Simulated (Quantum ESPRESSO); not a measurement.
# Bands by layer and vacuum level of monolayer T-TaS2, strain +3 %, part 4 of 4

How far below the vacuum do the levels of monolayer T-TaS2, strain +3 % lie, and where along the normal do they sit? The plain 1×1 cell leaves out the charge-density wave that the real sheet forms. Spin–orbit coupling is left out of the bands unless a step names it.

Quantum ESPRESSO 7.5; DFT, PBEsol, plane waves, ultrasoft GBRV pseudopotentials, scalar-relativistic.

So far: The structure; Relaxing the atoms; Self-consistent run; Planar potential and vacuum level; Bands by layer.

## 5. Bands by layer (continued)

A(k,E), middle over k along the path and E. Zero: Fermi level.

Ten even steps from '_' (0.0 eV⁻¹) to '@' (3.9 eV⁻¹), each cell a mean:
```
==::________::..__::--++++++--::::----++::______..::::..::==
__..::::::::::++++==--______::::::::--________________..____
__________....__________________..__________________________
____::++++++--________________________..--++**##**++::______
****==....__::--::________________::==####**********@@@@%%**
--==----::______..::..________::==++==..________________::--
============------::::::::::--==::____________________..--==
________..------==++####++##**--..__________________::..____
______________________::==::....::--::..__________::________
________________________..____________::::::::::..__________
____________________....__....______________________________
____________......::::______::::::::....____________________
______....____......__......__..____....::::........________
__....______......______________..________________........__
==------::::::..________________......______________::----==
______::--....::::--==******==--::::::--======--------..____
__....____..::..::--::______::--::..::::............__....__
--::::::--==++++--______________::==--..______________..::--
__........______..----::::::----::____::..______________..__
________________________..________________::..____....______
______________________________________________....__________
____________________________________________________________
```
Columns: k along the path (Å⁻¹) from 0 to 2.87; rows upwards: E (eV) from -7.7 to 4.22.

Peaks of A(k,E) at the labelled points: for each region the eleven nearest the zero at most, each over 6 % of that point's highest, and the highest may be left out; weight and spread sum the levels within three half widths or 0.3 eV, so near peaks share levels. Peaks of the spectral function, the first 40 of 66 rows:

```csv
point,weight on,E (eV),A (1/eV),weight near the peak,rms spread of levels (eV)
K,total,-5.48,9.944,6,0.101
K,total,-5.28,16.93,6,0.101
K,total,-3.56,17.3,6,0.083
K,total,-3.4,10.89,6,0.083
K,total,0.88,8.083,2,0
K,total,1.62,15.96,4,0
K,total,4.18,15.93,4,0
K,top,-5.48,2.771,1.57,0.103
K,top,-5.28,4.253,1.57,0.103
K,top,-3.56,4.824,1.832,0.086
K,top,-3.4,3.729,1.832,0.086
K,top,0.88,0.542,0.13,0
K,top,1.62,2.228,0.56,0
K,top,4.18,2.889,0.725,0
K,middle,-5.48,1.569,1.126,0.093
K,middle,-5.28,3.5,1.126,0.093
K,middle,-3.56,4.756,1.286,0.05
K,middle,0.88,4.773,1.185,0
K,middle,1.62,8.646,2.166,0
K,middle,4.18,6.662,1.672,0
Γ,total,-6.06,7.994,2,0
Γ,total,-4.24,15.95,4,0
Γ,total,-2.46,8.074,2,0
Γ,total,-1.04,16.09,4,0
Γ,total,-0.1,16.12,4,0
Γ,total,0.64,8.205,2,0
Γ,total,4.04,17.31,6,0.09
Γ,total,4.22,10.81,6,0.09
Γ,top,-6.06,2.007,0.502,0
Γ,top,-4.24,3.131,0.784,0
Γ,top,-2.46,2.517,0.624,0
Γ,top,-1.04,6.364,1.592,0
Γ,top,-0.1,1.527,0.365,0
Γ,top,0.64,2.047,0.505,0
Γ,top,4.04,5.088,1.806,0.091
Γ,top,4.22,3.351,1.806,0.091
Γ,middle,-6.06,3.35,0.839,0
Γ,middle,-4.24,6.811,1.71,0
Γ,middle,-2.46,1.48,0.364,0
Γ,middle,-1.04,1.068,0.246,0
```

States with weight above 0.08 nearest the zero at K of the zone, within the window kept, -6.7 to 4.3 eV (levels that the program groups as degenerate share a row):

```csv
E (eV),"weight, total","weight, top","weight, middle",spin
-3.56,2.00,0.54,0.59,down
-3.56,2.00,0.54,0.59,up
-3.38,1.00,0.37,0.06,down
-3.38,1.00,0.37,0.06,up
0.89,1.00,0.07,0.59,down
0.89,1.00,0.07,0.59,up
1.62,2.00,0.28,1.08,down
1.62,2.00,0.28,1.08,up
4.18,2.00,0.36,0.84,down
4.18,2.00,0.36,0.84,up
```

States with weight above 0.08 nearest the zero at Γ of the zone, within the window kept, -6.7 to 4.3 eV (levels that the program groups as degenerate share a row):

```csv
E (eV),"weight, total","weight, top","weight, middle",spin
-2.46,1.00,0.31,0.18,down
-2.46,1.00,0.31,0.18,up
-1.04,2.00,0.80,0.12,down
-1.04,2.00,0.80,0.12,up
-0.10,2.00,0.18,1.23,up
-0.10,2.00,0.18,1.23,down
0.64,1.00,0.25,0.27,up
0.64,1.00,0.25,0.27,down
4.03,2.00,0.58,0.73,down
4.03,2.00,0.58,0.73,up
```

States with weight above 0.08 nearest the zero at M of the zone, within the window kept, -6.7 to 4.3 eV (levels that the program groups as degenerate share a row):

```csv
E (eV),"weight, total","weight, top","weight, middle",spin
-2.80,1.00,0.30,0.20,down
-2.80,1.00,0.30,0.20,up
-2.25,1.00,0.33,0.10,down
-2.25,1.00,0.33,0.10,up
-0.92,1.00,0.20,0.32,down
-0.92,1.00,0.20,0.32,up
2.00,1.00,0.01,0.84,down
2.00,1.00,0.01,0.84,up
2.41,1.00,0.03,0.72,down
2.41,1.00,0.03,0.72,up
```

## 6. What came out

| Item | Value |
| --- | --- |
| work function | 5.10 eV |

The Fermi level of monolayer T-TaS2, strain +3 % lies 5.10 eV below the vacuum. This material forms a charge-density wave below an ordering temperature, which the 1×1 cell can't hold. The k-mesh is coarse for a metal, so the DOS at the Fermi level and fine peaks carry mesh artefacts. The strain counts from the parent's lattice, not from this functional's own. Small or evenly spaced maxima in the DOS and spectra can be ripples of the k-mesh. Spin–orbit coupling is left out, which matters for the heavy atoms here.

Wall times in the study that this comes from, which may hold more runs than are used here (TaS2, 3 atoms, cutoff 544.2 eV), on shared hosts:

| program | run | level | k-mesh | hardware | wall time |
| --- | --- | --- | --- | --- | --- |
| Quantum ESPRESSO's pw.x | relaxation of atoms | PBEsol+D3(BJ), spin-polarised | 6×6×1 | 4 MPI ranks of Intel Xeon at 2.70GHz | 55 s |
| Quantum ESPRESSO's pw.x | SCF | PBEsol, spin-polarised | 12×12×1 | 4 MPI ranks of Intel Xeon at 2.70GHz | 74 s |
| Quantum ESPRESSO's pp.x and average.x | post-processing | PBEsol | 12×12×1 | 1 thread of Intel Xeon at 2.70GHz | 4.1 s |
| Quantum ESPRESSO's pw.x | bands at fixed density | PBEsol, spin-polarised | – | 4 MPI ranks of Intel Xeon at 2.70GHz | 54 s |

Each time is that of one step. Some steps read the files of earlier runs, which need not all be listed here.

[Logs are printed without paths, hosts, clocks, repeated set-up lines and the standing remarks that a program may print on its own settings, such as how far it seeks lower states.]

[Hosts, paths, dates, database ids (printed as entryN), source tags and the programs' standing remarks are cut or masked in the printed files.]

[Maps of the electrostatic potential energy from the unnamed code leave out the sawtooth potential of an applied field or a dipole correction, so their vacuum need not be flat; work functions include it.]
